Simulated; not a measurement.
# Heat capacity at 150 K and zero-point energy of AlCo from three phonon edge frequencies

## Why three numbers might do

I have a full phonon calculation for AlCo in the CsCl structure and want to know whether its thermal output makes sense. The heat capacity enters any thermal balance of the alloy, and the zero-point energy corrects its energy of formation. Both are sums over the whole spectrum. This spectrum has a gap, however, so I can treat the branches below and above it separately and describe each group by its edges.

| quantity | symbol | value | unit | origin |
| --- | --- | --- | --- | --- |
| top of the acoustic branches | $\tilde\nu_a$ | 251.2 | cm⁻¹ | computed [1] |
| bottom of the optical branches | $\tilde\nu_1$ | 277.9 | cm⁻¹ | computed [1] |
| top of the optical branches | $\tilde\nu_2$ | 398.9 | cm⁻¹ | computed [1] |
| temperature | $T$ | 150 | K | chosen condition |
| highest second-lowest frequency over the computed wavevectors (about the top of the transverse acoustic branches) | $\tilde\nu_{TA}$ | 239.9 | cm⁻¹ | computed [1] |
| arithmetic mean frequency of the whole spectrum | $\langle\tilde\nu\rangle$ | 267.7 | cm⁻¹ | computed [1] |

[1] Computed: unnamed code, DFT PBE, scalar-relativistic, plane waves, PAW; PAW set soft_1.

Constants: $hc/k_B$ = 1.4388 K per cm⁻¹; $R$ = 8.3145 J/(mol K); 0.12398 meV per cm⁻¹.

The frequencies are computed with the PBE functional, not measured. The starting structure came from the Materials Project and was relaxed before the phonon run.

The runs behind the computed values (settings):

| task | program | k mesh | q mesh or supercell | cutoff | occupations | volume an atom (Å³) | gap on the mesh (eV) |
| --- | --- | --- | --- | --- | --- | --- | --- |
| phonons by linear response | unnamed code | 12×12×12 | 4×4×4 | 420 eV | methfessel-paxton 0.2 eV | 11.592 | none |

The estimate uses only the three edges. I keep the transverse acoustic top and the mean frequency for judging it afterwards.

## Acoustic half

Two atoms in the cell give three acoustic and three optical branches, so each group carries half of the classical $3R$ a mole of atoms. A harmonic mode with $t=hc\tilde\nu/k_BT$ contributes $k_B\,t^2e^t/(e^t-1)^2$.

For the acoustic group I assume straight dispersion lines up to one common top. The number of modes then grows as $\tilde\nu^2$, with normalized density $3\tilde\nu^2/\tilde\nu_a^3$, and

$$C_a=\frac{3R}{2}\,\frac{3I}{x_a^3},\qquad I=\int_0^{x_a}\frac{t^4e^t}{(e^t-1)^2}\,dt .$$

For small $x_a$ the integrand becomes $t^2$, so $I=x_a^3/3$ and $C_a=3R/2$, as it must. One top for all three branches is a simplification. At their highest the transverse ones reach nearly as far as the longitudinal one, but not everywhere on the zone boundary.

$$x_a=\frac{1.4388\times251.2}{150}=2.410$$

I do the integral by Simpson's rule with eight intervals of width 0.3013.

Integrand t⁴eᵗ/(eᵗ − 1)² at 9 even points from 0 to the upper limit (arithmetic):

| t | integrand | Simpson weight |
| --- | --- | --- |
| 0 | 0 | 1 |
| 0.3013 | 0.09007 | 4 |
| 0.6025 | 0.3522 | 2 |
| 0.9038 | 0.7634 | 4 |
| 1.205 | 1.288 | 2 |
| 1.506 | 1.884 | 4 |
| 1.808 | 2.506 | 2 |
| 2.109 | 3.109 | 4 |
| 2.410 | 3.657 | 1 |

$$\begin{aligned}I=\frac{0.3013}{3}\,[\,&0+4(0.09007+0.7634+1.884+3.109)\\&+2(0.3522+1.288+2.506)+3.657\,]=3.549\end{aligned}$$

$$C_a=1.5\times8.3145\times\frac{3\times3.549}{2.410^3}=9.486\ \mathrm{J/(mol\,K)}$$

## Optical half

I replace the optical branches by oscillators of a single frequency. To place it, I borrow a rough rule from ionic crystals: two transverse branches at the lower edge, one longitudinal branch at the upper.

$$\tilde\nu_E=\frac{2\times277.9+398.9}{3}=318.2\ \mathrm{cm^{-1}}$$

This is the weakest step. AlCo is a metal, and its electrons screen the long-range field that separates longitudinal from transverse modes in an ionic crystal. At the zone centre its three optical modes are degenerate. The two-to-one weighting is therefore only a guess.

$$x_E=\frac{1.4388\times318.2}{150}=3.052$$

With $e^{3.052}$, about 21.16, kept unrounded in the calculator,

$$C_o=1.5\times8.3145\times\frac{3.052^2\,e^{3.052}}{(e^{3.052}-1)^2}=6.049\ \mathrm{J/(mol\,K)}$$

$$C_V=9.486+6.049=15.54\ \mathrm{J/(mol\,K)}$$

The optical modes start so close above the acoustic ones that they already give about half of their classical share at 150 K. The gap leaves no shoulder at $3R/2$ in the heat capacity.

## Zero-point energy

Each mode holds half a quantum. The mean frequency of the Debye spectrum is $\tfrac34\tilde\nu_a$, and each group has $3/2$ modes an atom:

$$Z=\frac32\,hc\left(\frac38\tilde\nu_a+\frac12\tilde\nu_E\right)$$

The bracket is $\tfrac38\times251.2+318.2/2=253.3\ \mathrm{cm^{-1}}$, which is also the mean frequency of my model spectrum.

$$Z=1.5\times0.12398\times253.3=47.11\ \mathrm{meV}$$

| step | symbol | value | unit |
| --- | --- | --- | --- |
| reduced acoustic cut-off | $x_a$ | 2.410 | – |
| integral of t⁴eᵗ/(eᵗ − 1)² from 0 to the upper limit | $I$ | 3.549 | – |
| acoustic heat capacity a mole of atoms | $C_a$ | 9.486 | J/(mol K) |
| Einstein frequency | $\tilde\nu_E$ | 318.2 | cm⁻¹ |
| reduced Einstein frequency | $x_E$ | 3.052 | – |
| optical heat capacity | $C_o$ | 6.049 | J/(mol K) |
| heat capacity | $C_V$ | 15.54 | J/(mol K) |
| zero-point energy an atom | $Z$ | 47.11 | meV |

## Against the full spectrum

| quantity | by hand | reference | unit | hand value less reference |
| --- | --- | --- | --- | --- |
| heat capacity at 150 K, against the sum over the full harmonic spectrum | 15.54 | 14.87 (a) | J/(mol K) | +0.67 (+4.5 %) |
| zero-point energy an atom, against the sum over the full harmonic spectrum | 47.11 | 49.79 (a) | meV | −2.7 (−5.4 %) |

(a) Full calculation, as in [1].

The reference is the harmonic sum over the spectrum from which I took the edges. The comparison therefore tests my assumed shape of the spectrum, not PBE.

The heat capacity is 4.5 % too high and the zero-point energy 5.4 % too low. Both signs say that my spectrum is too soft. Its mean lies about 14 cm⁻¹ below the full one, so the means of the two halves together lack about 29 cm⁻¹.

The heat capacity cannot tell me which half is at fault. Differentiating the two formulas gives

$$\frac{d\ln C_a}{d\ln x_a}=\frac{3.657\,x_a}{I}-3\approx-0.5,\qquad \frac{d\ln C_o}{d\ln x_E}=2+x_E-\frac{2x_Ee^{x_E}}{e^{x_E}-1}\approx-1.4 .$$

Raising the mean of either half by 10 cm⁻¹ lowers $C_V$ by about the same 0.26 J/(mol K). The missing 29 cm⁻¹ thus accounts for roughly the whole excess, wherever it belongs. The two misses are really one.

I see two candidates:

- **Bent acoustic branches.** Real branches flatten towards the zone boundary. If I take $\tilde\nu=\tilde\nu_a\sin(\pi s/2)$ in a spherical zone of unit radius, the mean is $3\int_0^1 s^2\sin(\pi s/2)\,ds=24/\pi^2-48/\pi^3\approx0.88$ of the top, instead of three quarters. That would raise the acoustic mean by some 30 cm⁻¹. Giving the transverse branches their own top takes back about 7.
- **The Einstein frequency.** Without the ionic rule, the middle of the optical band is as good a choice. It lies near 340 cm⁻¹, some 20 higher.

Together these corrections would overshoot, so they cannot both hold at full size. Averaging the lower three and the upper three branches of the full calculation separately shows that the Einstein frequency is the main fault: it lies some 20 cm⁻¹ below the optical mean, while the acoustic mean of my model is only about 7 cm⁻¹ too low. The sine estimate asks for too much because over much of the zone boundary the transverse branches stay well below their highest point.

## How far I would trust it

The three edges give the heat capacity at 150 K and the zero-point energy to about 5 % of the full harmonic sums, so the thermal output of the phonon calculation does make sense for its spectrum. On warming, the error in $C_V$ shrinks, since any harmonic spectrum tends to $3R$; the error in $Z$ stays. Near absolute zero the model fails. The real acoustic branches start more steeply than my straight line, and the number of low modes goes as the inverse cube of that slope. With the sound speeds of the full calculation, $C_V$ comes out too large there by a factor of roughly three.

A real sample adds the heat capacity of the conduction electrons and the effects of thermal expansion, which neither side of the comparison contains. An error of 3 % common to all the PBE frequencies would move $Z$ by 3 % and $C_V$ by about 2.5 % the other way.

## Next

I would keep the Debye part and move the Einstein frequency to the middle of the optical band. This raises the zero-point energy and lowers the heat capacity, both towards the full sum, and removes well over half of each miss. The smaller acoustic part of the error needs the real shape of the branches across the zone, not just their top.

Wall times in the study that this comes from, which may hold more runs than are used here (PBE, AlCo, 2 atoms, cutoff 420 eV), all on 1 × NVIDIA GB200 (shared by up to 2 runs) with 16 threads of Arm Neoverse V2, shared host:

| run | k-mesh | q-mesh | dense mesh | wall time |
| --- | --- | --- | --- | --- |
| cell relaxation | 10×10×10 | – | – | 3.5 s |
| DFPT phonons and electron-phonon coupling | 12×12×12 | 4×4×4 | 20×20×20 | 24 s |
